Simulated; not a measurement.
# The (100) face of rock-salt YN (8-atom slab): surface electronic structure, part 2 of 3

How far below the vacuum do the levels of the (100) face of rock-salt YN (8-atom slab) lie, and where along the normal do they sit?

DFT, PBE, plane-wave PAW, default files, scalar-relativistic (the session's first sound run).

So far, ionisation potential, upper face (eV): step 3 (relaxing the atoms) 3.15.

### Step 4. Layer-resolved bands, DOS and potential

This is the main run. States are solved along the surface zone's path and weighed by where they lie along the normal, since photoemission sees the top layers.

input.yaml

```yaml
crystal:
  lattice:
    - [3.4485597718, 0.0, 0.0]
    - [-3.4485597718, 3.4485597718, 0.0]
    - [0.0, 0.0, 21.3155]
  atoms:
    - { symbol: "Y", position: [1.0, 1.0, 0.6694445215] }
    - { symbol: "N", position: [1.0, 0.5, 0.6677132962] }
    - { symbol: "N", position: [1.0, 1.0, 0.55720016] }
    - { symbol: "Y", position: [1.0, 0.5, 0.55720016] }
    - { symbol: "N", position: [1.0, 0.5, 0.44279984] }
    - { symbol: "Y", position: [1.0, 1.0, 0.44279984] }
    - { symbol: "N", position: [1.0, 1.0, 0.3322867038] }
    - { symbol: "Y", position: [1.0, 0.5, 0.3305554785] }
kpoints:
  mp_grid: { grid: [10, 10, 1] }
scf:
  occupations: { method: fermi_dirac, width: 0.02 }
  n_extra_bands: 8
hamiltonian:
  xc: pbe
  pseudopotentials: { kind: paw }
output:
  forces: true
  write_potential: true
  volumetric_format: []
  efg: { contact_densities: true }
  dos:
    projected: true
    de: 0.05
    e_range: [-30, 12]
    method: { smearing: { sigma: 0.12, scheme: gaussian } }
  eigenstates:
    kpoints:
      - [0.5, 0.0, 0.0]
      - [0.45833333, 0.0, 0.0]
      - [0.41666667, 0.0, 0.0]
      - [0.375, 0.0, 0.0]
      - [0.33333333, 0.0, 0.0]
      - [0.29166667, 0.0, 0.0]
      # [... 29 more points ...]
      - [0.05555556, 0.05555556, 0.0]
      - [0.02777778, 0.02777778, 0.0]
    e_range: [-8.0, 6.0]
    unfold:
      supercell_matrix: [[1, 0, 0], [0, 1, 0], [0, 0, 1]]
      layers: { axis: 3, edges: [0.140743, 0.4142, 0.5858, 0.586269, 0.859257] }
```

Started as:

```bash
$ dft run input.yaml --threads 4 --pin off --max-ram 8192MiB --backend cpu --events-out ev --progress --plain --runs-dir out
```

Elapsed: 7.7 s, on 4 threads of Arm Neoverse V2, shared host; peak memory 0.77 GiB.

This step gave:

- free energy: -16942.8641 eV
- gap on the k-mesh: 0.2909 eV
- share of occupied states in no projected shell: 0.0038 of the occupied states in the window
- upper vacuum level less the lowest empty level (Kohn–Sham affinity): 2.862 eV

A(k,E), total over k along the path and E. Zero: valence-band maximum.

Values in eV⁻¹, 12 rows by 16 columns, each cell a mean:
```
0.9 2.2 2.7 2.4 2.0 2.1 1.7 1.6 2.1 2.1 2.0 2.6 2.3 2.0 2.1 1.7
1.4 1.0 1.9 3.0 2.7 2.2 0.2 0.2 0.9 1.2 1.4 1.6 3.1 2.7 2.2 0.2
1.9 0.9 0.2 1.5 1.9 0.3 0.1 0.1 0.3 0.8 0.2 0.2 1.4 1.9 0.3 0.1
0.7 0.3 0.3 1.6 2.8 0.3 0.1 0.1 0.2 0.3 0.2 0.2 1.5 2.8 0.3 0.1
4.4 3.0 2.9 5.7 6.1 2.2 0.4 0.4 1.8 2.8 1.5 2.2 5.7 6.1 2.2 0.4
6.3 5.6 5.4 3.4 2.3 6.3 4.8 4.7 5.8 5.7 6.1 5.7 3.6 2.3 6.3 4.8
1.1 3.0 3.1 1.9 1.8 2.7 3.6 3.5 3.1 3.2 3.1 3.1 1.9 1.8 2.7 3.6
0.2 0.6 0.8 0.2 0.2 1.0 3.0 3.1 1.6 0.5 1.5 1.3 0.2 0.2 1.0 3.0
0.1 0.1 0.1 0.1 0.1 0.1 0.6 0.6 0.2 0.1 0.2 0.1 0.1 0.1 0.1 0.6
0.0 0.1 0.1 0.0 0.0 0.1 0.1 0.1 0.1 0.1 0.1 0.1 0.0 0.0 0.1 0.1
0.0 0.0 0.0 0.0 0.0 0.0 0.1 0.1 0.0 0.0 0.0 0.0 0.0 0.0 0.0 0.1
0.0 0.0 0.0 0.0 0.0 0.0 0.0 0.0 0.0 0.0 0.0 0.0 0.0 0.0 0.0 0.0
```
Columns: k along the path (Å⁻¹) from 0 to 5.15 (not evenly spaced); rows upwards: E (eV) from -7.55 to 3.39.

A(k,E), top over k along the path and E. Zero: valence-band maximum.

Values in eV⁻¹, 12 rows by 16 columns, each cell a mean:
```
0.37 0.90 0.99 0.58 0.37 0.70 0.74 0.69 0.84 0.83 0.79 0.94 0.58 0.37 0.70 0.74
0.54 0.35 0.65 1.12 1.02 0.82 0.07 0.06 0.29 0.41 0.45 0.56 1.13 1.02 0.82 0.07
0.63 0.28 0.08 0.49 0.65 0.10 0.03 0.03 0.11 0.25 0.06 0.07 0.46 0.65 0.10 0.03
0.25 0.11 0.11 0.53 0.95 0.09 0.04 0.04 0.07 0.10 0.07 0.08 0.48 0.95 0.09 0.04
1.58 1.08 1.00 1.65 1.60 0.80 0.15 0.15 0.63 1.01 0.56 0.78 1.65 1.60 0.80 0.15
1.52 1.52 1.51 0.99 0.72 1.79 1.67 1.65 1.68 1.58 1.76 1.62 1.03 0.72 1.79 1.67
0.24 0.75 0.81 0.44 0.42 0.72 0.79 0.76 0.87 0.79 0.89 0.85 0.45 0.42 0.72 0.79
0.04 0.14 0.17 0.05 0.04 0.21 0.84 0.87 0.33 0.12 0.31 0.26 0.05 0.04 0.21 0.84
0.02 0.03 0.03 0.02 0.02 0.03 0.13 0.13 0.04 0.03 0.04 0.04 0.02 0.02 0.03 0.13
0.01 0.02 0.02 0.01 0.01 0.02 0.03 0.03 0.02 0.02 0.02 0.02 0.01 0.01 0.02 0.03
0.01 0.01 0.01 0.01 0.01 0.01 0.01 0.01 0.01 0.01 0.01 0.01 0.01 0.01 0.01 0.01
0.01 0.01 0.01 0.01 0.01 0.01 0.01 0.01 0.01 0.01 0.01 0.01 0.01 0.01 0.01 0.01
```
Columns: k along the path (Å⁻¹) from 0 to 5.15 (not evenly spaced); rows upwards: E (eV) from -7.55 to 3.39.

A(k,E), middle over k along the path and E. Zero: valence-band maximum.

Ten even steps from '0' (0.01 eV⁻¹) to '9' (4.04 eV⁻¹), each cell a mean:
```
000111211110000000010112011100
011002121110000011010121211100
100011111100000000111111111000
000101111100000010100011111000
111000101100000000000001010000
100000011000000000000001110000
000000031000000000000000310000
210001264100000000000002740000
332222789510000022111137794000
664346613742111334433465137411
987765111387445887788751114864
133233333335886322332333333368
003443100132111344432331002321
000110000023222410024200000232
000000000002443000000000000024
000000000000000000000000000000
000000000000000000000000000000
000000000000000000000000000000
000000000000000000000000000000
000000000000000000000000000000
000000000000000000000000000000
000000000000000000000000000000
```
Columns: k along the path (Å⁻¹) from 0 to 5.15 (not evenly spaced); rows upwards: E (eV) from -7.55 to 3.39.

Peaks of A(k,E) at the labelled points: for each region the eleven nearest the zero at most, each over 6 % of that point's highest, and the highest may be left out; weight and spread sum the levels within three half widths or 0.3 eV, so near peaks share levels. Peaks of the spectral function, the first 40 of 86 rows:

| point | weight on | E (eV) | A (1/eV) | weight near the peak | rms spread of levels (eV) |
| --- | --- | --- | --- | --- | --- |
| (½,0) | total | -1.63 | 11.4 | 8 | 0.205 |
| (½,0) | total | -1.23 | 6.034 | 6 | 0.19 |
| (½,0) | total | -0.55 | 8.774 | 4 | 0.021 |
| (½,0) | total | 0.99 | 4.44 | 2 | 0 |
| (½,0) | total | 2.41 | 4.363 | 2 | 0 |
| (½,0) | top | -1.63 | 2.236 | 1.928 | 0.229 |
| (½,0) | top | -1.21 | 2.117 | 1.529 | 0.198 |
| (½,0) | top | -0.53 | 3.203 | 1.473 | 0.021 |
| (½,0) | top | 0.99 | 1.533 | 0.691 | 0 |
| (½,0) | top | 2.41 | 1.698 | 0.782 | 0 |
| (½,0) | middle | -1.63 | 6.901 | 4.125 | 0.147 |
| (½,0) | middle | -0.55 | 2.389 | 1.05 | 0.02 |
| (½,0) | middle | 0.99 | 1.364 | 0.614 | 0 |
| (½,0) | middle | 2.41 | 0.962 | 0.434 | 0 |
| Γ | total | -2.27 | 3.507 | 2 | 0.081 |
| Γ | total | -1.37 | 2.982 | 2 | 0.181 |
| Γ | total | -1.01 | 3.539 | 4 | 0.347 |
| Γ | total | -0.53 | 9.687 | 6 | 0.173 |
| Γ | total | -0.15 | 7.773 | 9 | 0.292 |
| Γ | total | 0.85 | 2.794 | 1 | 0 |
| Γ | total | 1.81 | 3.779 | 3 | 0.174 |
| Γ | total | 2.75 | 2.537 | 1 | 0 |
| Γ | total | 3.27 | 2.401 | 1 | 0 |
| Γ | top | -2.23 | 0.857 | 0.455 | 0.078 |
| Γ | top | -1.37 | 1.166 | 0.823 | 0.18 |
| Γ | top | -1.03 | 1.157 | 0.823 | 0.18 |
| Γ | top | -0.51 | 1.457 | 1.378 | 0.164 |
| Γ | top | -0.15 | 3.046 | 2.337 | 0.222 |
| Γ | top | 0.85 | 1.033 | 0.388 | 0 |
| Γ | top | 1.63 | 1.369 | 1.188 | 0.179 |
| Γ | top | 1.81 | 1.401 | 1.188 | 0.179 |
| Γ | top | 1.99 | 1.301 | 1.188 | 0.179 |
| Γ | top | 2.75 | 0.499 | 0.184 | 0 |
| Γ | top | 3.25 | 0.285 | 0.099 | 0 |
| Γ | middle | -2.33 | 1.921 | 1.083 | 0.079 |
| Γ | middle | -0.55 | 6.85 | 3.235 | 0.055 |
| Γ | middle | -0.01 | 1.847 | 1.145 | 0.161 |
| Γ | middle | 0.27 | 1.803 | 1.145 | 0.161 |
| Γ | middle | 0.85 | 0.706 | 0.222 | 0 |
| Γ | middle | 1.81 | 0.822 | 0.431 | 0.119 |

The DOS has structure finer than the step of the table below, so its rows give means over 1 eV, whole bins alone (the curve runs from -23.6 to 3.13 eV). Peaks (eV: height): total -21.6: 24.7, -21.1: 23.3, -20.7: 23.0, -1.7: 14.8; N 2p -3.2: 3.40, -1.7: 10.4; Y 4d -3.2: 1.78, -1.9: 3.91, 2.5: 2.86, 3.0: 3.82; N 2s -11.7: 6.25; Y 5s -12.1: 0.666, -2.7: 0.660, 2.1: 0.643, 2.5: 0.784.

* holds the states left over by the projection beside any projected weight of its own. DOS against E, zero at the valence-band maximum; means over each step; values in states/eV/cell:

| E (eV) | total | N 2p | Y 4d | N 2s | Y 5s | Y 5p* | Y 4p |
| --- | --- | --- | --- | --- | --- | --- | --- |
| -23 | 0 | 0 | 0 | 0 | 0 | 0 | 0 |
| -22 | 4.94 | 0.0668 | 0.0734 | 0.110 | 0.0508 | 0 | 4.64 |
| -21 | 17.7 | 0.261 | 0.185 | 0.107 | 0.103 | 0 | 17.0 |
| -20 | 1.40 | 0.0117 | 0.00554 | 0.00140 | 0.00198 | 0 | 1.38 |
| -19 | 0 | 0 | 0 | 0 | 0 | 0 | 0 |
| -18 | 0 | 0 | 0 | 0 | 0 | 0 | 0 |
| -17 | 0 | 0 | 0 | 0 | 0 | 0 | 0 |
| -16 | 0 | 0 | 0 | 0 | 0 | 0 | 0 |
| -15 | 0 | 0 | 0 | 0 | 0 | 0 | 0 |
| -14 | 0 | 0 | 0 | 0 | 0 | 0 | 0 |
| -13 | 0.219 | 2.1e-4 | 0.0148 | 0.133 | 0.0643 | 0.00614 | 0 |
| -12 | 6.27 | 0.00493 | 1.03 | 4.44 | 0.467 | 0.322 | 0 |
| -11 | 1.51 | 9.3e-4 | 0.139 | 1.22 | 0.0577 | 0.0973 | 0 |
| -10 | 0 | 0 | 0 | 0 | 0 | 0 | 0 |
| -9 | 0 | 0 | 0 | 0 | 0 | 0 | 0 |
| -8 | 0 | 0 | 0 | 0 | 0 | 0 | 0 |
| -7 | 0 | 0 | 0 | 0 | 0 | 0 | 0 |
| -6 | 0 | 0 | 0 | 0 | 0 | 0 | 0 |
| -5 | 0 | 0 | 0 | 0 | 0 | 0 | 0 |
| -4 | 0.599 | 0.312 | 0.211 | 0.00492 | 0.0648 | 0.00585 | 0 |
| -3 | 4.33 | 2.60 | 1.16 | 0.0384 | 0.455 | 0.0835 | 0 |
| -2 | 10.4 | 7.14 | 2.66 | 0.0648 | 0.229 | 0.280 | 0 |
| -1 | 8.18 | 6.03 | 1.77 | 0.0351 | 0.0944 | 0.260 | 0 |
| 0 | 0.529 | 0.439 | 0.0710 | 0.00120 | 0.00144 | 0.0156 | 0 |
| 1 | 0.638 | 0.109 | 0.512 | 0.00125 | 0.00468 | 0.0103 | 0 |
| 2 | 2.64 | 0.321 | 1.61 | 0.0439 | 0.398 | 0.271 | 0 |

Sums over each group's atoms; a table of it gives point samples, which can step over narrow peaks. Table of DOS of the group by E, zero at the valence-band maximum; 7 of 20 lines; values in states/eV:

| E (eV) | layer 1: N 2p | other layers: N 2p | layer 2: N 2p | layer 3: N 2p | layer 2: Y 4d | layer 3: Y 4d | layer 1: Y 4d |
| --- | --- | --- | --- | --- | --- | --- | --- |
| -22 | 3.8e-4 | 3.8e-4 | 2.1e-4 | 2.1e-4 | 6.1e-4 | 6.1e-4 | 4.9e-4 |
| -20 | 0 | 0 | 5.8e-6 | 5.8e-6 | 0 | 0 | 0 |
| -18 | 0 | 0 | 0 | 0 | 0 | 0 | 0 |
| -16 | 0 | 0 | 0 | 0 | 0 | 0 | 0 |
| -14 | 0 | 0 | 0 | 0 | 0 | 0 | 0 |
| -12 | 0.00129 | 0.00129 | 0.00166 | 0.00166 | 0.407 | 0.407 | 0.246 |
| -10 | 0 | 0 | 0 | 0 | 0 | 0 | 0 |
| -8 | 0 | 0 | 0 | 0 | 0 | 0 | 0 |
| -6 | 0 | 0 | 0 | 0 | 0 | 0 | 0 |
| -4 | 0.0113 | 0.0113 | 0.0431 | 0.0431 | 0.0288 | 0.0288 | 0.0103 |
| -2 | 1.43 | 1.43 | 2.61 | 2.61 | 0.919 | 0.919 | 0.686 |
| 0 | 0.0858 | 0.0858 | 0.0230 | 0.0230 | 0.00504 | 0.00504 | 0.00424 |
| 2 | 0.0784 | 0.0784 | 0.0602 | 0.0602 | 0.330 | 0.330 | 0.384 |

Simulated valence spectra by photon energy, shown to 13 eV, since a deeper line would dwarf them at some energies; the 100 % can be that line's tail at the edge; this run's widths, added to any smearing of the DOS itself: Gaussian 0.1 eV, Lorentzian 0.1 eV plus 0.03 an eV of depth. The intensity by binding energy, zero at the valence-band maximum; values in % of the maximum within 13 eV:

| binding energy (eV) | 21.2 eV | 40.8 eV | 150 eV | 1486.7 eV | 5414.7 eV |
| --- | --- | --- | --- | --- | --- |
| -1.0 | 0.649 | 0.726 | 0.762 | 0.814 | 0.970 |
| -0.5 | 1.09 | 1.21 | 1.23 | 1.06 | 1.13 |
| 0.0 | 3.79 | 4.52 | 4.20 | 2.01 | 1.64 |
| 0.5 | 22.7 | 26.6 | 24.6 | 9.68 | 5.62 |
| 1.0 | 58.3 | 63.1 | 60.4 | 31.1 | 17.7 |
| 1.5 | 94.6 | 97.1 | 95.4 | 55.0 | 30.0 |
| 2.0 | 82.8 | 79.7 | 81.7 | 51.3 | 29.5 |
| 2.5 | 38.7 | 38.6 | 39.6 | 26.5 | 22.7 |
| 3.0 | 31.0 | 29.0 | 30.9 | 23.8 | 20.8 |
| 3.5 | 13.6 | 11.9 | 13.2 | 11.8 | 10.2 |
| 4.0 | 3.69 | 3.29 | 3.72 | 3.76 | 3.66 |
| 4.5 | 1.06 | 1.08 | 1.28 | 1.64 | 1.99 |
| 5.0 | 0.610 | 0.688 | 0.874 | 1.38 | 1.84 |
| 5.5 | 0.412 | 0.516 | 0.717 | 1.32 | 1.85 |
| 6.0 | 0.302 | 0.425 | 0.654 | 1.34 | 1.93 |
| 6.5 | 0.232 | 0.375 | 0.642 | 1.41 | 2.06 |
| 7.0 | 0.185 | 0.351 | 0.671 | 1.53 | 2.23 |
| 7.5 | 0.151 | 0.346 | 0.739 | 1.68 | 2.45 |
| 8.0 | 0.125 | 0.358 | 0.857 | 1.90 | 2.73 |
| 8.5 | 0.106 | 0.393 | 1.05 | 2.21 | 3.12 |
| 9.0 | 0.0911 | 0.461 | 1.37 | 2.68 | 3.66 |
| 9.5 | 0.0791 | 0.589 | 1.95 | 3.45 | 4.51 |
| 10.0 | 0.0693 | 0.859 | 3.14 | 4.94 | 6.08 |
| 10.5 | 0.0612 | 1.60 | 6.42 | 8.77 | 9.98 |
| 11.0 | - | 5.29 | 22.9 | 27.2 | 28.2 |
| 11.5 | - | 16.5 | 72.2 | 84.1 | 84.1 |
| 12.0 | - | 16.9 | 74.0 | 90.6 | 91.4 |
| 12.5 | - | 6.56 | 28.6 | 37.3 | 40.1 |

Maxima picked by a test of local sharpness, so broad peaks and shoulders can be missing; peaks within 0.45 eV of a curve's cut are left out. Valence peaks, by row:

| photon energy (eV) | binding energy (eV) | height (% of the maximum within 13 eV) | main shell | its share (%) |
| --- | --- | --- | --- | --- |
| 21.2 | 3.098 | 32.48 | N 2p | 59.98 |
| 21.2 | 2.598 | 39.61 | N 2p | 65.81 |
| 21.2 | 1.698 | 100 | N 2p | 66.83 |
| 40.8 | 21.1 | 75.34 | Y 4p | 96.55 |
| 40.8 | 11.75 | 19.22 | N 2s | 82.52 |
| 40.8 | 3.098 | 29.88 | N 2p | 84.47 |
| 40.8 | 2.598 | 39.23 | N 2p | 87.46 |
| 40.8 | 1.648 | 100 | N 2p | 88.48 |
| 150 | 21.05 | 99.18 | Y 4p | 95.72 |
| 150 | 11.75 | 84.02 | N 2s | 92.38 |
| 150 | 3.098 | 32.07 | N 2p | 69.82 |
| 150 | 2.598 | 40.4 | N 2p | 74.56 |
| 150 | 1.648 | 100 | N 2p | 77.47 |
| 1487 | 21 | 834.8 | Y 4p | 99.48 |
| 1487 | 11.8 | 100 | N 2s | 82.02 |
| 1487 | 3.098 | 25.49 | Y 4d | 70.63 |
| 1487 | 2.598 | 27.68 | Y 4d | 67.55 |
| 1487 | 1.798 | 58.98 | Y 4d | 78.27 |
| 5415 | 21 | 1474 | Y 4p | 99.7 |
| 5415 | 11.8 | 100 | N 2s | 80.32 |
| 5415 | 3.098 | 22.06 | Y 5s | 46.89 |
| 5415 | 2.598 | 24.19 | Y 5s | 47.84 |
| 5415 | 1.848 | 32.48 | Y 4d | 68.22 |

From the valence-band maximum. Table of planar mean, electrostatic potential by z:

| z (Å) | planar mean, electrostatic potential (eV) |
| --- | --- |
| 0.0 | 3.15 |
| 0.5 | 3.15 |
| 1.0 | 3.15 |
| 1.5 | 3.15 |
| 2.0 | 3.15 |
| 2.5 | 3.15 |
| 3.0 | 3.15 |
| 3.5 | 3.14 |
| 4.0 | 3.12 |
| 4.5 | 3.05 |
| 5.0 | 2.86 |
| 5.5 | 2.26 |
| 6.0 | 0.221 |
| 6.5 | -7.57 |
| 7.0 | -16.3 |
| 7.5 | -10.4 |
| 8.0 | -1.01 |
| 8.5 | -1.20 |
| 9.0 | -10.5 |
| 9.5 | -16.3 |
| 10.0 | -7.57 |
| 10.5 | -0.347 |
| 11.0 | -1.88 |
| 11.5 | -11.8 |
| 12.0 | -16.0 |
| 12.5 | -6.17 |
| 13.0 | -0.156 |
| 13.5 | -3.43 |
| 14.0 | -14.2 |
| 14.5 | -14.4 |
| 15.0 | -3.76 |
| 15.5 | 1.30 |
| 16.0 | 2.56 |
| 16.5 | 2.96 |
| 17.0 | 3.09 |
| 17.5 | 3.13 |
| 18.0 | 3.15 |
| 18.5 | 3.15 |
| 19.0 | 3.15 |
| 19.5 | 3.15 |
| 20.0 | 3.15 |
| 20.5 | 3.15 |
| 21.0 | 3.15 |

Shapes are the site's partial DOS without matrix elements, which overweights lines from ligand s bands. The intensity by emission energy less the core level's binding energy, zero at the valence-band maximum; read off at these points; values in % of the unpolarised maximum:

| emission energy less the core level's binding energy (eV) | Y L-beta2 | N K | N K, E along x | N K, E along y | N K, E along z |
| --- | --- | --- | --- | --- | --- |
| -23.0 | 1.72 | 0.148 | 0.151 | 0.151 | 0.143 |
| -22.0 | 3.61 | 0.722 | 0.713 | 0.713 | 0.740 |
| -21.0 | 4.76 | 1.95 | 2.10 | 2.10 | 1.65 |
| -20.0 | 2.86 | 0.448 | 0.456 | 0.456 | 0.431 |
| -19.0 | 1.70 | 0.123 | 0.126 | 0.126 | 0.115 |
| -18.0 | 1.42 | 0.0664 | 0.0683 | 0.0683 | 0.0626 |
| -17.0 | 1.50 | 0.0486 | 0.0498 | 0.0498 | 0.0462 |
| -16.0 | 1.88 | 0.0423 | 0.0432 | 0.0432 | 0.0406 |
| -15.0 | 2.76 | 0.0413 | 0.0421 | 0.0421 | 0.0398 |
| -14.0 | 4.93 | 0.0438 | 0.0445 | 0.0445 | 0.0425 |
| -13.0 | 11.6 | 0.0524 | 0.0529 | 0.0529 | 0.0516 |
| -12.0 | 23.5 | 0.0984 | 0.0990 | 0.0990 | 0.0973 |
| -11.9 | 23.7 | 0.101 | 0.102 | 0.102 | 0.100 |
| -11.0 | 15.0 | 0.0753 | 0.0759 | 0.0759 | 0.0740 |
| -10.0 | 6.64 | 0.0815 | 0.0826 | 0.0826 | 0.0791 |
| -9.0 | 4.31 | 0.104 | 0.105 | 0.105 | 0.100 |
| -8.0 | 3.94 | 0.140 | 0.143 | 0.143 | 0.135 |
| -7.0 | 4.60 | 0.203 | 0.207 | 0.207 | 0.195 |
| -6.0 | 6.55 | 0.327 | 0.336 | 0.336 | 0.310 |
| -5.0 | 11.6 | 0.645 | 0.669 | 0.669 | 0.598 |
| -4.0 | 27.4 | 3.51 | 3.84 | 3.84 | 2.85 |
| -3.0 | 59.6 | 29.1 | 31.8 | 31.8 | 23.6 |
| -2.0 | 95.6 | 80.5 | 79.9 | 79.9 | 81.6 |
| -1.7 | 99.9 | 99.6 | 104 | 104 | 91.3 |
| -1.0 | 76.0 | 62.9 | 56.6 | 56.6 | 75.4 |
| 0.0 | 28.3 | 5.02 | 6.24 | 6.24 | 2.58 |
| 1.0 | 11.6 | 0.769 | 0.784 | 0.784 | 0.741 |

Shapes are the site's partial DOS without matrix elements, which overweights lines from ligand s bands. Emission peaks, by row:

| line | energy (eV) | height (%) |
| --- | --- | --- |
| Y L-beta2 | -11.85 | 23.8 |
| Y L-beta2 | -1.698 | 100 |
| N K | -1.698 | 100 |
| N K, E along x | -3.048 | 32.05 |
| N K, E along x | -1.698 | 104.8 |
| N K, E along y | -3.048 | 32.05 |
| N K, E along y | -1.698 | 104.8 |
| N K, E along z | -1.848 | 89.63 |
| N K, E along z | -1.448 | 112.5 |

The spectra weight each projected shell by its atomic cross section (Dirac–Hartree–Slater) and angular factor, for linear light with the analyser at 54.7° from the polarisation. Broadening, on top of any smearing of the DOS itself: a Gaussian of 0.1 eV and a Lorentzian of 0.1 eV plus 0.03 times the binding energy (full widths), Fermi edge at 300 K. Each atom is damped by exp[−depth/(λ cos θ)], θ = 0° from the normal, λ from the universal curve. Curves are cut 10 eV under the photon energy, above any shell that the free atom's threshold puts out of reach, or at the lower edge of the window: 10.6 eV at 21.2 eV, 23.6 eV at 40.8 eV, 23.6 eV at 150 eV, 23.6 eV at 1486.7 eV and 23.6 eV at 5414.7 eV. A star in tables and legends marks shells that hold the states left over by the projection (0.4 % of the filled ones), a stand-in for orbitals that the files don't project on. Dipole terms alone, which is rough above 3 keV; no background, satellites or final-state effects.

How the area divides among the shells (%):

| shell | 21.2 eV | 40.8 eV | 150 eV | 1486.7 eV | 5414.7 eV |
| --- | --- | --- | --- | --- | --- |
| Y 4p | 0.0 | 40.0 | 37.7 | 86.5 | 93.1 |
| Y 4d | 32.6 | 6.9 | 9.3 | 5.4 | 1.6 |
| N 2s | 0.0 | 6.6 | 23.4 | 6.5 | 3.9 |
| N 2p | 67.3 | 46.3 | 29.1 | 0.9 | 0.1 |

Regions along c: top from 12.5 to 18.3 Å, middle from 8.8 to 12.5 Å.

States with weight above 0.08 nearest the zero at (½,0) of the zone, within the window kept, -3.9 to 3.4 eV (levels that the program groups as degenerate share a row):

| E (eV) | weight, total | weight, top | weight, middle |
| --- | --- | --- | --- |
| -1.76 | 2.00 | 0.40 | 1.19 |
| -1.62 | 2.00 | 0.17 | 1.65 |
| -1.60 | 2.00 | 0.55 | 0.90 |
| -1.21 | 2.00 | 0.80 | 0.39 |
| -0.56 | 2.00 | 0.64 | 0.72 |
| -0.52 | 2.00 | 0.83 | 0.33 |
| 1.00 | 2.00 | 0.69 | 0.61 |
| 2.40 | 2.00 | 0.78 | 0.43 |

States with weight above 0.08 nearest the zero at Γ of the zone, within the window kept, -3.9 to 3.4 eV (levels that the program groups as degenerate share a row):

| E (eV) | weight, total | weight, top | weight, middle |
| --- | --- | --- | --- |
| -1.39 | 1.00 | 0.44 | 0.12 |
| -1.02 | 1.00 | 0.39 | 0.23 |
| -0.56 | 2.00 | 0.08 | 1.83 |
| -0.53 | 2.00 | 0.33 | 1.34 |
| -0.17 | 2.00 | 0.97 | 0.07 |
| 0.00 | 2.00 | 0.77 | 0.47 |
| 0.29 | 1.00 | 0.19 | 0.61 |
| 0.86 | 1.00 | 0.39 | 0.22 |
| 1.61 | 1.00 | 0.42 | 0.06 |
| 1.81 | 1.00 | 0.35 | 0.30 |

States with weight above 0.08 nearest the zero at (0,½) of the zone, within the window kept, -3.9 to 3.4 eV (levels that the program groups as degenerate share a row):

| E (eV) | weight, total | weight, top | weight, middle |
| --- | --- | --- | --- |
| -3.86 | 2.00 | 0.34 | 1.31 |
| -3.30 | 2.00 | 0.78 | 0.44 |
| -2.28 | 2.00 | 0.14 | 1.72 |
| -2.12 | 2.00 | 0.43 | 1.13 |
| -1.98 | 2.00 | 0.94 | 0.11 |
| -1.55 | 2.00 | 0.80 | 0.39 |
| 3.39 | 2.00 | 0.91 | 0.15 |

States with weight above 0.08 nearest the zero at (½,½) of the zone, within the window kept, -3.9 to 3.4 eV (levels that the program groups as degenerate share a row):

| E (eV) | weight, total | weight, top | weight, middle |
| --- | --- | --- | --- |
| -3.86 | 2.00 | 0.34 | 1.31 |
| -3.30 | 2.00 | 0.78 | 0.44 |
| -2.28 | 2.00 | 0.14 | 1.72 |
| -2.12 | 2.00 | 0.43 | 1.13 |
| -1.98 | 2.00 | 0.94 | 0.11 |
| -1.55 | 2.00 | 0.80 | 0.39 |
| 3.39 | 2.00 | 0.91 | 0.15 |

The largest force component on a free atom is 0.005 eV/Å, so the atoms are at rest for these settings too.

(Part 2 of 3 ends here.)

[Logs are printed without paths, hosts, clocks, repeated set-up lines and the standing remarks that a program may print on its own settings, such as how far it seeks lower states.]

[Hosts, paths, dates, database ids (printed as entryN), source tags and the programs' standing remarks are cut or masked in the printed files.]

[Maps of the electrostatic potential energy from the program leave out the sawtooth potential of an applied field or a dipole correction, so their vacuum need not be flat; work functions include it.]
